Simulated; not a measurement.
# The ZnS/CdS superlattice along [001]: levels across the interface, part 2 of 3

Wanted: how the levels line up in the ZnS/CdS superlattice along [001]. Spin–orbit coupling is left out of the bands throughout.

DFT, LDA, plane-wave PAW, default files, scalar-relativistic.

So far: The structure; Relaxing the atoms.

## Step 3: Bands by layer

The main run: states along the in-plane path, weighed by the side they lie on, with the projected DOS and the planar potential.

The input, input.yaml:

```yaml
crystal:
  lattice:
    - [3.9728794501, 0.0, 0.0]
    - [0.0, 3.9728794501, 0.0]
    - [0.0, 0.0, 21.6717519241]
  atoms:
    - { symbol: Zn, position: [0.0, 0.0, -0.001462744] }
    - { symbol: S, position: [0.5, 0.0, 0.0548528911] }
    - { symbol: Zn, position: [0.5, 0.5, 0.1111489569] }
    - { symbol: S, position: [0.0, 0.5, 0.167462647] }
    - { symbol: Zn, position: [0.0, 0.0, 0.2237754749] }
    - { symbol: S, position: [0.5, 0.0, 0.2800686314] }
    - { symbol: Zn, position: [0.5, 0.5, 0.3363742972] }
    - { symbol: S, position: [0.0, 0.5, 0.3922903241] }
    - { symbol: Cd, position: [0.0, 0.0, 0.4612702089] }
    - { symbol: S, position: [0.5, 0.0, 0.5299969719] }
    - { symbol: Cd, position: [0.5, 0.5, 0.5987229354] }
    - { symbol: S, position: [0.0, 0.5, 0.6674541609] }
    - { symbol: Cd, position: [0.0, 0.0, 0.7361816838] }
    - { symbol: S, position: [0.5, 0.0, 0.8049127048] }
    - { symbol: Cd, position: [0.5, 0.5, 0.8736386389] }
    - { symbol: S, position: [0.0, 0.5, 0.9426216412] }
kpoints:
  mp_grid: { grid: [6, 6, 2] }
scf:
  occupations: { method: fermi_dirac, width: 0.02 }
  n_extra_bands: 18
hamiltonian:
  xc: lda
  pseudopotentials: { kind: paw }
output:
  forces: true
  stress: true
  write_potential: true
  volumetric_format: []
  dos:
    projected: true
    de: 0.05
    e_range: [-30, 12]
    nscf_kmesh: { grid: [10, 10, 2] }
    method: { smearing: { sigma: 0.1, scheme: gaussian } }
  eigenstates:
    kpoints:
      - [0.5, 0.5, 0.0]
      - [0.46428571, 0.46428571, 0.0]
      - [0.42857143, 0.42857143, 0.0]
      - [0.39285714, 0.39285714, 0.0]
      - [0.35714286, 0.35714286, 0.0]
      - [0.32142857, 0.32142857, 0.0]
      # [... 26 more points ...]
      - [0.5, 0.4, 0.0]
      - [0.5, 0.45, 0.0]
    e_range: [-8.0, 6.0]
    unfold:
      supercell_matrix: [[1, 0, 0], [0, 1, 0], [0, 0, 1]]
      layers: { axis: 3, edges: [0.11247, 0.28996, 0.60245, 0.78996] }
```

Run with:

```
$ dft run input.yaml --threads 3 --pin off --max-ram 8192MiB --backend cpu --events-out ev --progress --plain --runs-dir out
```

Numbers of over 12 decimals in the logs are rounded to 6 here.

Log:

```text
Warning: the atoms were moved onto the symmetric positions of the space group found under crystal.symmetry.tolerance 1.0e-5 (fractional; no operation is sought that the atoms, as they stand in a round, miss by more than twice it, and no atom is moved by as much as it), and the run uses the moved positions. Before a round's move an operation carried an atom to 2.52e-4 Å from where it should land, the largest such dist [...]
[...]
Crystal: 16 atoms, lattice volume = 342.062 Å³
Basis set: ecut = 420 eV, 6713 PW (Γ)
Bands: 106, of which v1, the nominal top of the filled ones, is band 88 counted from 1 (87 counted from 0)
Symmetry: 8 space group operations
[...]
k-points: 20 of 72
[...]
SCF iter   1: F=—  HF=-52424.058976 eV  |F-HF|=—  |Δ(HF+E_count)|=         —  Δρ=7.95e-3  dr2=2.22e-1  ethr=1.77e-3  ⟨swp⟩=6.0  Hψ=7661  notcnv=0  defer=53
[...]
SCF iter   8: F=-52423.992096 eV  HF=-52423.992096 eV  |F-HF|=8.71e-9  |Δ(HF+E_count)|=   1.79e-7  Δρ=2.39e-6  dr2=3.11e-8  ethr=5.68e-11  ⟨swp⟩=15.1  Hψ=15246  notcnv=0
SCF 1 converged in 8 iterations: F = -52423.992096 eV  dr2 = 3.11e-8
[...]
NSCF: frozen V_eff on 42 k-points
[...]
SCF converged after 8 iterations
Free energy (F): -52423.992096 eV
[...]
Internal energy: -52423.992096 eV  (E = F + TS)
E sigma→0 (E₀):  -52423.992096 eV
Fermi energy:    7.372569 eV
[...]
--- Forces (eV/Å), atoms counted from 1 ---
  atom   1  Zn     0.00000000     0.00000000    -0.00174767
  atom   2  S      0.00000000     0.00000000     0.00240758
  atom   3  Zn    -0.00000000     0.00000000    -0.00049703
  atom   4  S      0.00000000     0.00000000     0.00000000
  atom   5  Zn     0.00000000     0.00000000     0.00049703
  atom   6  S      0.00000000     0.00000000    -0.00240758
  atom   7  Zn     0.00000000     0.00000000     0.00174767
  atom   8  S      0.00000000     0.00000000    -0.00065584
  atom   9  Cd    -0.00000000     0.00000000     0.00127038
  atom  10  S     -0.00000000     0.00000000    -0.00084900
  atom  11  Cd     0.00000000     0.00000000     0.00034925
  atom  12  S      0.00000000     0.00000000     0.00000000
  atom  13  Cd     0.00000000     0.00000000    -0.00034925
  atom  14  S      0.00000000     0.00000000     0.00084900
  atom  15  Cd    -0.00000000     0.00000000    -0.00127038
  atom  16  S     -0.00000000     0.00000000     0.00065584
  max |Σ_I F_I| component: 9.84e-28 eV/Å
--- Stress (GPa, compression-positive) ---
       -1.564110       0.000000       0.000000
        0.000000      -1.564110       0.000000
        0.000000       0.000000      -0.000060
  P = ⅓ Tr σ = -1.0428 GPa (-10.428 kbar)
--- Band table (eV; the first three rows and the last of 20) ---
  k-point 0: bands = [... 84 lower, 6.3008, 6.7038, 6.7038, 6.7167, 8.0127, 9.2595, 9.3504, 9.6559, ... 14 higher]
  k-point 1: bands = [... 84 lower, 6.4816, 6.4816, 6.6574, 6.6574, 8.3159, 8.6901, 9.6042, 9.7162, ... 14 higher]
  k-point 2: bands = [... 84 lower, 6.2752, 6.4121, 6.5425, 6.6194, 8.9296, 9.4625, 9.7507, 9.9164, ... 14 higher]
  k-point 19: bands = [... 84 lower, 4.4798, 4.5103, 4.6800, 4.6800, 10.1215, 10.1278, 10.2673, 10.2889, ... 14 higher]
```

Run time: 1.9 min. Hardware: 3 threads of Intel Xeon at 2.80GHz (Skylake/Cascade Lake), shared host; peak memory 1.5 GiB; 5.3 min of CPU time.

The column dr2 measures how far the density is from self-consistency, as an energy; F and HF (Harris–Foulkes) agree once it is small.

Numbers from this step:

```yaml
free_energy: -52423.9921 eV
fermi_energy: 7.373 eV
symmetry_operations: 8
pressure: -1.043 GPa
gap_on_the_k_mesh: 1.296 eV
zero_of_energy: valence-band maximum
share_of_occupied_states_in_no_projected_shell: 0.0114 of the occupied states in the window
```

A(k,E), total over k along the path and E. Zero: valence-band maximum.

Ten even steps from '_' (0.1 eV⁻¹) to '@' (24.9 eV⁻¹), each cell a mean:
```
....::::..::::----::::..__________......______________......::::::....
::....::::--::::::::..................______________....::::........::
--------::::........::::::::::::..::..................::::::--::------
__......________....__................::::....::::::::..______......__
______________________....................::::......__________________
____________________________..________________________________________
______________________________________________________________________
______________________________________________________________________
______________________________________________________________________
______________________..............__________________________________
________________..::::::::::::::--::::::::::::::::..__________________
__________..::--::::::::..::::::::::::::----====--------::____________
____..--==----::::::::----::::::::..........::::----==----==--::..____
****++==::......::::::::..::::..::----::::..____......--------==++****
----::....::::::::::..::::::..::::..........______________..::::------
____......::::::......____________....__..____________________________
....::::............................__..____..................::::....
........::::........________________......::..::::::::::::::::........
::::::....________________________________......................::::::
--::::::::::..............................................::::::::::--
%%%%%%@@@@@@@@@@@@%%%%%%%%%%%%%%%%%%%%%%@@@@@@@@@@@@@@@@@@@@@@@@%%%%%%
--------------::------------------------::::::::----------------------
```
Columns: k along the path (Å⁻¹) from 0 to 2.70; rows upwards: E (eV) from -7.04 to 5.50.

A(k,E), ZnS middle over k along the path and E. Zero: valence-band maximum.

Ten even steps from '0' (0.0 eV⁻¹) to '9' (8.9 eV⁻¹), each cell a mean:
```
01111112100000000000000000000011110
00001111220000000000000000001200000
11110000012111111100000000011011111
00000000000110001112110111100000000
00000000000011111100000000000000000
00000000000000000000000000000000000
00000000000000000000000000000000000
00000000000000000000000000000000000
00000000000000000000000000000000000
00000000000000000000000000000000000
00000000111111111111110000000000000
00000011011101111111112221111000000
00012111101111011000011222311121000
22221000011101111121110000022111222
22100011111122122101000000000111122
00011111100000000000000000000000000
00000000000000000000000000000000000
00011111100000000001100011111111000
22211000000000000000011111111111222
33222221111111111111111111112222233
88888998888887778888899999999998888
22222222223333333333222222222222222
```
Columns: k along the path (Å⁻¹) from 0 to 2.70; rows upwards: E (eV) from -7.04 to 5.50.

A(k,E), CdS middle over k along the path and E. Zero: valence-band maximum.

Ten even steps from '_' (0.02 eV⁻¹) to '@' (3.43 eV⁻¹), each cell a mean:
```
__..::::::::::--++==--::____..____::--::..____________..::::----::..__
--::::--------::::..::..::::------..________________....::::::::::::--
++++========--::......::............::::..............::--++======++++
....::::........::..____..::::::....__....__..::::::::::..__..::::....
..________________........______....__..::::::........______________..
____________________....__......____....______________________________
________________________..______..____________________________________
__________________________......______________________________________
______________________________________________________________________
______________________....::::::......________________________________
________________..------==------==--------------==--__________________
__________..--==--------::------------==++++++==::==**++::____________
____..==++====------====++======--::::......::::--------****==--..____
@@@@%%**==--::--==----::........::----::::............::--==****%%@@@@
::--::::::::--::::::__......__....__..::......______________..::----::
________..::....__....____________....__::....________________________
========--::::::....................__......::..::::::::::--==========
........................................::--::------------::..........
______________________________________________________________________
______________________________________________________________________
______________________________________________________________________
++++**++++==--::::....______________....::::----======++++++++****++++
```
Columns: k along the path (Å⁻¹) from 0 to 2.70; rows upwards: E (eV) from -7.04 to 5.50.

Peaks of A(k,E) at the labelled points: for each region the eleven nearest the zero at most, each over 6 % of that point's highest, less those above the energy where the solved bands run out; weight and spread sum the levels within three half widths or 0.3 eV, so near peaks share levels. Peaks of the spectral function, the first 40 of 93 rows:

| point | weight on | E (eV) | A (1/eV) | weight near the peak | rms spread of levels (eV) |
| --- | --- | --- | --- | --- | --- |
| M | total | -5.04 | 14.97 | 4 | 0.026 |
| M | total | -4.14 | 16.1 | 4 | 0.003 |
| M | total | -2.84 | 10.61 | 4 | 0.092 |
| M | total | -2.66 | 12.63 | 8 | 0.174 |
| M | total | -2.38 | 27.57 | 12 | 0.155 |
| M | total | -2.14 | 13.77 | 10 | 0.148 |
| M | total | -2.04 | 12.36 | 4 | 0.062 |
| M | total | 3.24 | 8.216 | 2 | 0.002 |
| M | total | 4.14 | 21.8 | 6 | 0.029 |
| M | total | 4.74 | 9.193 | 4 | 0.12 |
| M | total | 4.98 | 9.155 | 4 | 0.12 |
| M | ZnS middle | -5.78 | 5.332 | 2.644 | 0.13 |
| M | ZnS middle | -5.02 | 6.081 | 1.575 | 0.02 |
| M | ZnS middle | -2.84 | 3.712 | 1.444 | 0.091 |
| M | ZnS middle | -2.66 | 3.51 | 1.905 | 0.16 |
| M | ZnS middle | -2.38 | 2.765 | 1.657 | 0.186 |
| M | ZnS middle | -2.02 | 3.363 | 0.981 | 0.055 |
| M | ZnS middle | 3.24 | 1.033 | 0.249 | 0.002 |
| M | ZnS middle | 4.16 | 3.277 | 0.9 | 0.028 |
| M | ZnS middle | 4.76 | 0.879 | 0.71 | 0.094 |
| M | ZnS middle | 4.98 | 2.41 | 0.71 | 0.094 |
| M | CdS middle | -6.76 | 4.882 | 1.442 | 0.039 |
| M | CdS middle | -4.16 | 5.215 | 1.319 | 0.002 |
| M | CdS middle | -2.38 | 7.568 | 2.575 | 0.111 |
| M | CdS middle | -2.16 | 2.909 | 2.486 | 0.105 |
| M | CdS middle | 3.24 | 1.967 | 0.482 | 0.002 |
| M | CdS middle | 4.14 | 4.722 | 1.25 | 0.023 |
| M | CdS middle | 4.74 | 2.317 | 0.725 | 0.104 |
| M | CdS middle | 4.98 | 1.014 | 0.725 | 0.104 |
| Γ | total | -2.64 | 10.6 | 4 | 0.07 |
| Γ | total | -2.52 | 10.69 | 4 | 0.07 |
| Γ | total | -2.22 | 9.323 | 3 | 0.138 |
| Γ | total | -1.84 | 9.037 | 2 | 0 |
| Γ | total | -1.34 | 11.67 | 6 | 0.095 |
| Γ | total | -1.2 | 13.88 | 6 | 0.095 |
| Γ | total | -0.48 | 12.35 | 4 | 0.049 |
| Γ | total | -0.44 | 12.38 | 4 | 0.049 |
| Γ | total | 0 | 12.52 | 3 | 0.006 |
| Γ | total | 1.3 | 4.193 | 1 | 0 |
| Γ | total | 2.6 | 6.585 | 2 | 0.045 |

The DOS has structure finer than the step of the table below, so its rows give means over 0.5 eV, whole bins alone (the curve runs from -14.9 to 5.99 eV). Peaks (eV: height): total -7.81: 59.1, -7.41: 65.7, -6.41: 59.2, -6.11: 70.4; S 3p -7.81: 4.40, -6.51: 5.84, -4.31: 7.15, -1.61: 14.5; Zn 3d -6.41: 52.9, -6.11: 68.1; Cd 4d -7.81: 54.2, -7.41: 63.8; S 3s -12.11: 30.7.

* holds the states left over by the projection beside any projected weight of its own, shared among the starred shells. DOS against E, zero at the valence-band maximum; means over each step; 7 of 9 lines; values in states/eV/cell:

| E (eV) | total | S 3p | Zn 3d | Cd 4d | S 3s | Cd 5s | Zn 4s |
| --- | --- | --- | --- | --- | --- | --- | --- |
| -14.0 | 0 | 0 | 0 | 0 | 0 | 0 | 0 |
| -13.5 | 0.0467 | 1.4e-4 | 1.3e-4 | 7.0e-5 | 0.0301 | 7.6e-4 | 0.0154 |
| -13.0 | 1.93 | 0.0127 | 0.0164 | 0.00796 | 1.33 | 0.0671 | 0.488 |
| -12.5 | 11.5 | 0.0576 | 0.186 | 0.368 | 9.13 | 0.861 | 0.905 |
| -12.0 | 18.4 | 0.0416 | 0.448 | 1.03 | 15.9 | 0.549 | 0.367 |
| -11.5 | 0.0690 | 1.6e-4 | 0.00394 | 0.00124 | 0.0623 | 5.9e-4 | 4.1e-4 |
| -11.0 | 0 | 0 | 0 | 0 | 0 | 0 | 0 |
| -10.5 | 0 | 0 | 0 | 0 | 0 | 0 | 0 |
| -10.0 | 0 | 0 | 0 | 0 | 0 | 0 | 0 |
| -9.5 | 0 | 0 | 0 | 0 | 0 | 0 | 0 |
| -9.0 | 0 | 0 | 0 | 0 | 0 | 0 | 0 |
| -8.5 | 3.0e-4 | 2.8e-5 | 0 | 2.7e-4 | 0 | 0 | 0 |
| -8.0 | 19.4 | 1.47 | 0.0377 | 17.8 | 0.0187 | 0.0719 | 0.0151 |
| -7.5 | 49.7 | 1.70 | 0.309 | 47.1 | 0.204 | 0.197 | 0.0728 |
| -7.0 | 10.5 | 0.310 | 0.435 | 8.96 | 0.574 | 0.179 | 0.0284 |
| -6.5 | 40.3 | 3.55 | 35.3 | 0.826 | 0.106 | 0.0347 | 0.436 |
| -6.0 | 38.8 | 0.871 | 36.8 | 0.353 | 0.334 | 0.0739 | 0.270 |
| -5.5 | 1.46 | 0.157 | 1.16 | 0.0173 | 0.0592 | 0.0119 | 0.0490 |
| -5.0 | 5.49 | 3.27 | 0.612 | 0.0716 | 0.140 | 0.149 | 1.18 |
| -4.5 | 9.41 | 5.63 | 0.800 | 0.182 | 0.316 | 1.29 | 1.07 |
| -4.0 | 7.81 | 4.60 | 0.526 | 0.325 | 0.398 | 1.44 | 0.407 |
| -3.5 | 3.90 | 2.35 | 0.302 | 0.208 | 0.321 | 0.426 | 0.209 |
| -3.0 | 7.49 | 5.84 | 0.474 | 0.218 | 0.239 | 0.249 | 0.176 |
| -2.5 | 11.6 | 9.55 | 0.506 | 0.381 | 0.222 | 0.238 | 0.174 |
| -2.0 | 13.8 | 11.8 | 0.513 | 0.453 | 0.150 | 0.167 | 0.116 |
| -1.5 | 14.7 | 12.7 | 0.554 | 0.522 | 0.110 | 0.113 | 0.0796 |
| -1.0 | 12.9 | 11.3 | 0.461 | 0.529 | 0.0699 | 0.0677 | 0.0455 |
| -0.5 | 7.29 | 6.42 | 0.277 | 0.322 | 0.0282 | 0.0238 | 0.0178 |
| 0.0 | 1.44 | 1.28 | 0.0596 | 0.0672 | 0.00277 | 0.00184 | 0.00184 |
| 0.5 | 9.6e-4 | 8.6e-4 | 0 | 0 | 0 | 0 | 0 |
| 1.0 | 0.00659 | 2.4e-4 | 0 | 0 | 0.00216 | 0.00299 | 0.00113 |
| 1.5 | 0.0792 | 0.0141 | 3.0e-4 | 2.9e-4 | 0.0198 | 0.0364 | 0.00700 |
| 2.0 | 0.313 | 0.0692 | 7.6e-4 | 0.00156 | 0.0686 | 0.136 | 0.0299 |
| 2.5 | 0.801 | 0.181 | 0.00131 | 0.00230 | 0.141 | 0.323 | 0.0931 |
| 3.0 | 3.26 | 0.619 | 0.00540 | 0.00455 | 0.343 | 0.995 | 0.510 |
| 3.5 | 7.37 | 1.23 | 0.0154 | 0.0109 | 0.484 | 1.33 | 1.33 |
| 4.0 | 10.2 | 1.72 | 0.0180 | 0.0184 | 0.423 | 2.00 | 1.36 |
| 4.5 | 9.67 | 1.79 | 0.0174 | 0.0168 | 0.272 | 1.55 | 1.55 |
| 5.0 | 8.16 | 1.43 | 0.0142 | 0.0125 | 0.102 | 0.967 | 1.10 |
| 5.5 | 10.3 | 1.27 | 0.0118 | 0.0148 | 0.0583 | 0.766 | 0.815 |

Sums over each group's atoms; a table of it gives point samples, which can step over narrow peaks. DOS of the group against E, zero at the valence-band maximum; 7 of 14 lines; values in states/eV:

| E (eV) | other atoms: S 3p | other atoms: Zn 3d | other atoms: Cd 4d | other atoms: S 3s | ZnS middle: Zn 3d | CdS middle: Cd 4d | ZnS middle: S 3p |
| --- | --- | --- | --- | --- | --- | --- | --- |
| -14 | 0 | 0 | 0 | 0 | 0 | 0 | 0 |
| -13 | 0.00816 | 0.00975 | 0.00615 | 0.947 | 0.00434 | 2.2e-4 | 0.00358 |
| -12 | 0.0315 | 0.417 | 0.929 | 14.1 | 0.131 | 0.325 | 0.00889 |
| -11 | 0 | 0 | 0 | 0 | 0 | 0 | 0 |
| -10 | 0 | 0 | 0 | 0 | 0 | 0 | 0 |
| -9 | 0 | 0 | 0 | 0 | 0 | 0 | 0 |
| -8 | 0.819 | 0.0231 | 9.66 | 0.00997 | 6.5e-4 | 3.79 | 2.9e-5 |
| -7 | 0.234 | 0.184 | 5.16 | 0.427 | 0.0116 | 2.45 | 0.00214 |
| -6 | 0.575 | 32.6 | 0.357 | 0.297 | 10.8 | 0.0223 | 0.130 |
| -5 | 2.52 | 0.466 | 0.0706 | 0.110 | 0.163 | 0.00651 | 0.838 |
| -4 | 3.43 | 0.400 | 0.251 | 0.303 | 0.113 | 0.0932 | 0.324 |
| -3 | 4.33 | 0.360 | 0.159 | 0.173 | 0.136 | 0.0455 | 1.18 |
| -2 | 8.65 | 0.375 | 0.328 | 0.110 | 0.122 | 0.112 | 1.37 |
| -1 | 8.70 | 0.346 | 0.411 | 0.0544 | 0.115 | 0.138 | 1.23 |
| 0 | 0.853 | 0.0383 | 0.0458 | 0.00190 | 0.0129 | 0.0164 | 0.132 |
| 1 | 1.2e-4 | 0 | 0 | 7.7e-4 | 0 | 0 | 0 |
| 2 | 0.0468 | 5.6e-4 | 0.00103 | 0.0445 | 1.1e-4 | 4.1e-4 | 0.00272 |
| 3 | 0.425 | 0.00382 | 0.00288 | 0.253 | 0.00137 | 9.4e-4 | 0.0445 |
| 4 | 1.31 | 0.0141 | 0.0136 | 0.294 | 0.00422 | 0.00438 | 0.170 |
| 5 | 1.13 | 0.0114 | 0.00973 | 0.0790 | 0.00369 | 0.00305 | 0.186 |

(Continued in part 3 of 3.)

[Logs are printed without paths, hosts, clocks, repeated set-up lines and the standing remarks that a program may print on its own settings, such as how far it seeks lower states.]

[Hosts, paths, dates, database ids (printed as entryN), source tags and the programs' standing remarks are cut or masked in the printed files.]

[Maps of the electrostatic potential energy from the program leave out the sawtooth potential of an applied field or a dipole correction, so their vacuum need not be flat; work functions include it.]
